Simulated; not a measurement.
# Charge state +1 of Hf_Si in SiC (P6_3mc), part 2 of 2

How does the lattice of SiC (P6_3mc) respond to Hf_Si at charge +1, and which states lie at the filling edge? The model is a cell of 108 host atoms with 1 Si taken out and 1 Hf put in.

Plane-wave PAW DFT, r2SCAN; relaxation and single points of a defect supercell at fixed charge in a uniform background.

So far: Set-up; Relaxation, r2SCAN.

### 2. Relaxation, r2SCAN (continued)

Level of this step: plane-wave PAW DFT, r2SCAN; relaxation of all atoms of a defect supercell at fixed charge in a uniform background; PAW set soft_1.

The steps of the relaxation:

```
step  energy less that of the first step (eV)  largest force component (eV/Å)
   1                                   0.0000                          8.0564
   2                                  -4.8858                          1.3591
   3                                  -5.8805                          0.2252
   4                                  -5.8988                          0.1682
   5                                  -5.9053                          0.0653
   6                                  -5.9063                          0.0265
   7                                  -5.9066                          0.0065
```

The atoms that moved most (Å, from the sites as typed, ahead of the random displacement, the mean shift of all atoms taken out):

```
 atom      dx      dy      dz  length
 C104  -0.012   0.007  -0.303   0.304
  C71  -0.135   0.077   0.074   0.172
 C107   0.122   0.067   0.076   0.159
  C59   0.004  -0.136   0.076   0.155
Hf101  -0.019   0.014  -0.096   0.098
 Si62  -0.053   0.031  -0.060   0.085
 Si98   0.036   0.029  -0.061   0.077
 Si50  -0.008  -0.046  -0.059   0.076
```

The largest force component ends at 0.0065 eV/Å, within the tolerance of 0.02 eV/Å. The energy fell by 5.91 eV, counted from the randomly displaced start.

Neighbours of Hf101 at the end:

```
atom  distance (Å)
 C71         2.071
C107         2.087
 C59         2.087
C104         2.102
Si62         3.076
Si98         3.087
Si50         3.089
Si77         3.096
Si65         3.097
 Si5         3.104
Si53         3.107
Si29         3.116
Si89         3.117
```

### 3. Single point on the relaxed structure

Defect states can disperse in a cell of this size, so the energy is taken again at a 2×2×2 shifted mesh, on the relaxed structure. This run also reports how far each state near the gap is spread, and the spin density at the nuclei.

The sampling is now a 2×2×2 shifted mesh.

The input, qp1_M1.point/input.yaml:

```yaml
crystal:
  checkpoint: "../qp1_M1.relax.run"
  host: checkpoint
total_charge: 1
basis:
  ecutwfc: 500
  xc_grid: 2
hamiltonian:
  xc: r2scan
  pseudopotentials: { kind: paw, paw: { folder: soft_1 } }
kpoints:
  mp_grid: { grid: [2, 2, 2], shift: [0.5, 0.5, 0.5] }
magnetization:
  spin_polarized: true
  initial_magnetization: 1
  spin_locking: { lock_magnetization: hard }
scf:
  occupations: { method: fermi_dirac, width: 0.01 }
  max_iter: 60
output:
  forces: true
  eigenvalues: true
  charged_corrections:
    epsilon: [7.09, 7.09, 7.35]
    static_epsilon: [10.43, 10.43, 10.95]
    defect_position: [0.666667, 0.666667, 0.499722]
  eigenstates: { localisation: true }
  populations: true
  efg: {}
checkpoint:
  read: "../qp1_M1.relax.run"
  write: "../qp1_M1.point.run"
  compress: false
  write_wavefunctions: false
  write_every: 100000
```

Started as:

```sh
> dft run input.yaml --threads 4 --pin off --max-ram 15073MiB --backend cpu --events-out ev --progress --plain --runs-dir out
```

Numbers of over 12 decimals in the logs are rounded to 6 here.

Log:

```text
[...]
crystal.checkpoint: the structure is that of <dir>, a `relax` run, at its step 7: its result, under r2scan at a charge of 1 e; 108 atoms read, 0 with a starting moment; crystal.structure_sha256 for this input is
Hf: output.efg is read without spin–orbit coupling, which moves field gradients at and beside such atoms by some per cent and up to a factor of two; PAW files take it under magnetization.noncollinear and magnetization.spin_orbit
[...]
Crystal: 108 atoms, lattice volume = 1116.095 Å³
Basis set: ecut = 500 eV, 28399 PW (Γ), exchange–correlation on 144×144×240 points (8 copies of the dense FFT grid, shifted against one another)
Bands: 335, of which v1, the nominal top of the filled ones, is band 227 counted from 1 (226 counted from 0)
Symmetry: 1 space group operations
[...]
k-points: 4 of 8 (time reversal used)
[...]
Stability of the state it starts from, as read at its close in the collinear treatment: not read, because the mixer in use, unlike msr1, does not test its closes by its own steps (another_mixer); its run was given moments
Starting moments: Σ|m| = 1 μB on 108 of 108 sites; this step starts from the density that it was given
[...]
SCF iter   1: F=—  HF=-63234.220839 eV  |F-HF|=—  |Δ(HF+E_count)|=         —  Δρ=2.44e-3 (↑1.50e-3 ↓2.44e-3)  dr2=3.24e-1  dr2_τ=2.49e-3  dr2_m=1.41e-2  M=1.000 μB ∫|m|=1.174 μB  β_m=1.20  ethr=7.21e-5  ⟨swp⟩=6.6  Hψ=18837  notcnv=0
[...]
spin=Collinear: Kerker preconditioning applied to the charge; magnetization (m = ρ↑ − ρ↓) channel mixes plain (no charge-response kernel on spin).
SCF iter   2: F=—  HF=-63234.236131 eV  |F-HF|=—  |Δ(HF+E_count)|=   1.53e-2  Δρ=1.67e-3 (↑1.26e-3 ↓1.67e-3)  dr2=3.47e-1  dr2_τ=2.82e-4  dr2_m=1.22e-3  M=1.000 μB ∫|m|=1.156 μB  β_m=1.20  ethr=7.16e-5  ⟨swp⟩=2.6  Hψ=4515  notcnv=0  κ⁻¹=1.0e0(r=1)
[...]
SCF iter  19: F=-63234.208020 eV  HF=-63234.208020 eV  |F-HF|=1.91e-8  |Δ(HF+E_count)|=   1.85e-8  Δρ=7.98e-7 (↑7.57e-7 ↓7.98e-7)  dr2=4.55e-8  dr2_τ=1.33e-10  dr2_m=4.45e-10  M=1.000 μB ∫|m|=1.163 μB  ethr=2.21e-11  ⟨swp⟩=9.5  Hψ=10337  notcnv=0
SCF 1 converged in 19 iterations: F = -63234.208020 eV  dr2 = 4.55e-8
[...]
this state was not tested for a lower state beside it, because the mixer in use, unlike msr1, does not test its closes by its own steps (another_mixer; see scf.mixing.algorithm and scf.lower_state_search)
SCF converged after 19 iterations
Magnetization: 1.0000 μB (227.0000 up, 226.0000 down)
Absolute magnetization: 1.1655 μB (∫|ρ↑−ρ↓|, with the PAW one-centre terms)
[...]
Per-site moments (μB) at R_I (Å): [(0.000402177, 0.775687), (-7.28499667925925e-5, 0.775418), (0.000276971, 0.775854), [... 105 left out ...]
Free energy (F): -63234.208020 eV
[...]
Internal energy: -63234.204478 eV  (E = F + TS)
E sigma→0 (E₀):  -63234.206249 eV
Entropy (-TS):   -0.003542 eV (-0.033 meV/atom)
Fermi energy:    9.545290 (↑ 10.876366, ↓ 9.538503) eV
[...]
--- Forces (eV/Å), atoms counted from 1 ---
  atom   1  Si     0.00370537    -0.00028896    -0.04071019
  atom   2  Si    -0.05419253     0.04476570     0.06811730
  [... 2 atoms left out ...]
  atom   5  Si     0.00123035    -0.13423355    -0.00848085
  [... 23 atoms left out ...]
  atom  29  Si     0.01010694     0.06381862    -0.01902534
  [... 23 atoms left out ...]
  atom  53  Si     0.12206688     0.06986985    -0.04448496
  [... 5 atoms left out ...]
  atom  59  C     -0.20759965    -0.11443412    -0.11324499
  [... 11 atoms left out ...]
  atom  71  C     -0.17992901     0.13505201    -0.00826908
  [... 5 atoms left out ...]
  atom  77  Si     0.00896942    -0.13520925     0.03000431
  [... 11 atoms left out ...]
  atom  89  Si     0.00336087    -0.04477412    -0.05412613
  [... 11 atoms left out ...]
  atom 101  Hf     0.28264312    -0.16869670     0.24675813
  [... 2 atoms left out ...]
  atom 104  C      0.07372042    -0.04182205     0.31125620
  [... 2 atoms left out ...]
  atom 107  C      0.00709947     0.20856482    -0.09554809
  [... 1 atom left out ...]
  max |Σ_I F_I| component: 6.46e-2 eV/Å
--- PAW observables at the nuclei: V_zz in 10²¹ V/m², potentials from the cell's mean, atoms counted from 1 ---
  [... 8 lines on atoms farther from the defect left out ...]
  atom   5  Si V_zz =    -0.872203   η = 0.1969   by run symmetry: allowed
            electrostatic potential = -1361.729979 V   contact ρ = 12850.608443 e/Å³   contact ρ_s (e/Å³): all electrons -0.026840, valence -0.025757
  [... 46 lines on atoms farther from the defect left out ...]
  atom  29  Si V_zz =    -0.734717   η = 0.6353   by run symmetry: allowed
[...]
atom  53  Si V_zz =    -0.900945   η = 0.1934   by run symmetry: allowed
[...]
atom  59  C  V_zz =    -1.760278   η = 0.1041   by run symmetry: allowed
[...]
atom  71  C  V_zz =    -1.979700   η = 0.0350   by run symmetry: allowed
[...]
atom  77  Si V_zz =    -0.929411   η = 0.3227   by run symmetry: allowed
[...]
atom  89  Si V_zz =    -0.702961   η = 0.8338   by run symmetry: allowed
[...]
atom 101  Hf V_zz =    -4.575569   η = 0.9385   by run symmetry: allowed
[...]
atom 104  C  V_zz =    -1.027231   η = 0.0461   by run symmetry: allowed
[...]
atom 107  C  V_zz =    -1.756619   η = 0.1025   by run symmetry: allowed
[...]
F Makov-Payne    = n/a  (the rows are of the electrons' constant alone; dft place-levels tells what screens the charge)
[...]
--- Band table (eV; the first three rows and the last of 8) ---
[...]
[... further k-points left out ...]
--- Löwdin populations: 108 sites ---
  site symbol       q [e]    m [muB]
     0     Si      2.9249    -0.0022
     1     Si      2.9298    -0.0016
  [... 2 atoms left out ...]
     4     Si      2.9438    -0.0011
  [... 23 atoms left out ...]
    28     Si      2.9401    -0.0010
  [... 23 atoms left out ...]
    52     Si      2.9439    -0.0010
  [... 5 atoms left out ...]
    58      C      4.9625     0.0252
  [... 11 atoms left out ...]
    70      C      4.9618     0.0211
  [... 5 atoms left out ...]
    76     Si      2.9414    -0.0007
  [... 11 atoms left out ...]
    88     Si      2.9403    -0.0010
  [... 11 atoms left out ...]
   100     Hf     24.9076     0.0446
  [... 2 atoms left out ...]
   103      C      4.9260     0.1627
  [... 2 atoms left out ...]
   106      C      4.9618     0.0267
  [... 1 atom left out ...]
  spilling = 0.009607 (of n_electrons = 453.000000)
```

Elapsed: 12 min, on 4 threads of Arm Neoverse V1, shared host; peak memory 9.4 GiB.

Under r2SCAN at a 2×2×2 shifted mesh the largest force component on this structure is 0.35 eV/Å, so it isn't at rest in these settings.

From eigenstates.tsv, first k-point; energies on the run's zero. The participation number counts the atoms that a state is spread over, of 108; bands count from 0.

```
spin  band  energy (eV)  occupation  participation  largest share on  share
down   220        8.968        1.00           64.5              C107   0.04
down   221        9.068        1.00           72.9              C107   0.03
down   222        9.113        1.00           60.4               C71   0.06
down   223        9.211        1.00           65.9              C107   0.04
down   224        9.271        1.00           51.8               C71   0.06
down   225        9.342        1.00           57.0               C71   0.05
down   226        9.564        0.07           13.0              C104   0.24
down   227       12.374        0.00           71.4             Hf101   0.06
down   228       12.426        0.00           89.7             Hf101   0.03
down   229       12.659        0.00           66.9             Hf101   0.07
down   230       12.713        0.00           78.9             Hf101   0.06
  up   221        9.038        1.00           73.8               C83   0.03
  up   222        9.085        1.00           53.5               C71   0.07
  up   223        9.186        1.00           68.2              C107   0.04
  up   224        9.232        1.00           58.6              C107   0.06
  up   225        9.287        1.00           34.7               C59   0.08
  up   226        9.399        1.00           48.6              C104   0.08
  up   227       12.365        0.00           70.8             Hf101   0.06
  up   228       12.416        0.00           89.2             Hf101   0.04
  up   229       12.649        0.00           66.4             Hf101   0.07
  up   230       12.701        0.00           77.1             Hf101   0.06
  up   231       12.926        0.00           84.4             Hf101   0.05
```

Löwdin populations of the atoms near the centre, and their excess over far atoms of the same element, which can also hold differences between inequivalent host sites (the log counts sites from 0):

```
 atom  distance from the centre (Å)  electrons  excess
Hf101                          0.10     24.908       -
 C107                          2.04      4.962  -0.007
  C59                          2.04      4.962  -0.006
  C71                          2.06      4.962  -0.007
 C104                          2.20      4.926  -0.043
 Si29                          3.09      2.940   0.006
 Si89                          3.10      2.940   0.006
  Si5                          3.10      2.944   0.010
```

The largest moments in the atoms' spheres: C104 0.10, C70 0.03, C58 0.03, C106 0.03, Hf101 0.02, C107 0.02 μB.

Isotropic hyperfine couplings from the contact spin densities (Fermi contact term with core polarisation, no dipolar part), the largest:

```
 atom  isotope  distance from the centre (Å)  contact spin density (e/Å³)  A (MHz)
 C104      13C                          2.20                        0.102     17.0
 Si62     29Si                          3.17                      -0.0858     11.3
 Si50     29Si                          3.16                      -0.0811     10.7
 Si98     29Si                          3.16                      -0.0798     10.5
Hf101    177Hf                          0.10                       -0.269     -7.2
 Si52     29Si                          5.36                      -0.0517      6.8
Si100     29Si                          5.36                      -0.0513      6.8
 Si88     29Si                          5.36                      -0.0500      6.6
Si102     29Si                          7.55                      -0.0441      5.8
  C70      13C                          4.80                       0.0329      5.5
```

From the caveats of place-levels on the r2SCAN run of this state at a 2×2×2 shifted mesh, each cut to its opening words:

- charge +1 (1 μB): it parts from the run at its places by a charge that spreads by about 4.7 Å along one vector (2.6 Å or more is wide), by its potential at epsilon [7.09, 7.09, [...]
- charge +1 (1 μB): a band-filling correction moves a carrier to the host's band edge, which changes its energy by -0.198 eV
- charge +1 (1 μB): its alignment with the host at atomic sites is doubtful: the mean over the far sites moves by +0.0999 eV from their farther parts to their nearer, more than [...]
- charge +1 (1 μB): the host's ions (past the first shell or, of a walk that freed a part, those that it held) aren't shown at rest: they stand up to 0.080 Å off their sites, 2.11 [...]
- charge +1 (1 μB): its sublattices stand up to 0.0206 Å off the host's, which by the two runs' forces adds about +0.01 eV to its energy against the host's, and moves the band [...]
- charge +1 (1 μB): flagged: stability check not made

### 4. Results

| Quantity | Value |
| --- | --- |
| charge | +1 |
| total moment | 1.00 μB, locked in the input |
| energy gained in the first finished relaxation of this state as set up | 5.91 eV, from the randomly displaced start |
| largest displacement from the ideal sites | 0.30 Å |
| neighbours of Hf101 | C 2.07, C 2.09, C 2.09, C 2.10, Si 3.08, Si 3.09, Si 3.09, Si 3.10, Si 3.10, Si 3.10, Si 3.11, Si 3.12, Si 3.12 Å |
| move of Hf101 off its site | 0.10 Å |
| states at the filling edge | filled in part |
| largest moment in an atom's sphere | 0.10 μB on C104 |

In words: At charge +1 the cell relaxes by 5.91 eV from its start (a figure that depends in part on that start) in its first finished relaxation; after the last one (r2SCAN) atoms stand up to 0.30 Å from the ideal sites. place-levels (r2SCAN) holds charge +1 at 1 μB, and puts (+1/0) at -0.11 eV (with band filling) above the valence top, with a gap of 2.37 eV. The energy fell by 5.907 eV from the randomly displaced start; against the sites as typed, C104 ends farthest off, by 0.30 Å, once the mean shift is taken out. Against a neutral run at the same places, place-levels reads the difference in charge as wide (4.68 Å where it is widest against the cell, wide from 2.62 Å); the carrier so read can be that of either run. Under r2SCAN at a 2×2×2 shifted mesh, some levels at the filling edge are filled in part, under a smearing of 0.01 eV. Under r2SCAN at a 2×2×2 shifted mesh, the place-levels run that reads this state adds a band-filling term of -0.20 eV, which it does where it finds carriers beyond a band edge of the host. Under r2SCAN the spin or a carrier reads as spread out; as far as it is, those hyperfine couplings shrink as the cell grows and aren't those of a centre alone. What this leaves open: r2SCAN makes the gap too small and tends to spread out bound carriers; spin–orbit coupling, which can matter with heavy atoms, is left out; force components of up to 0.35 eV/Å remain in a run at the final settings.

[Logs are printed without paths, hosts, clocks, repeated set-up lines and the standing remarks that a program may print on its own settings, such as how far it seeks lower states.]

[Hosts, paths, dates, database ids (printed as entryN), source tags and the programs' standing remarks are cut or masked in the printed files.]

[A defect's name tells the site on which it was built; relaxed atoms can leave that site.]

[For some hosts the program warned that the k-mesh of the response run may be too coarse for force constants and the static dielectric constant; such warnings are not shown here.]
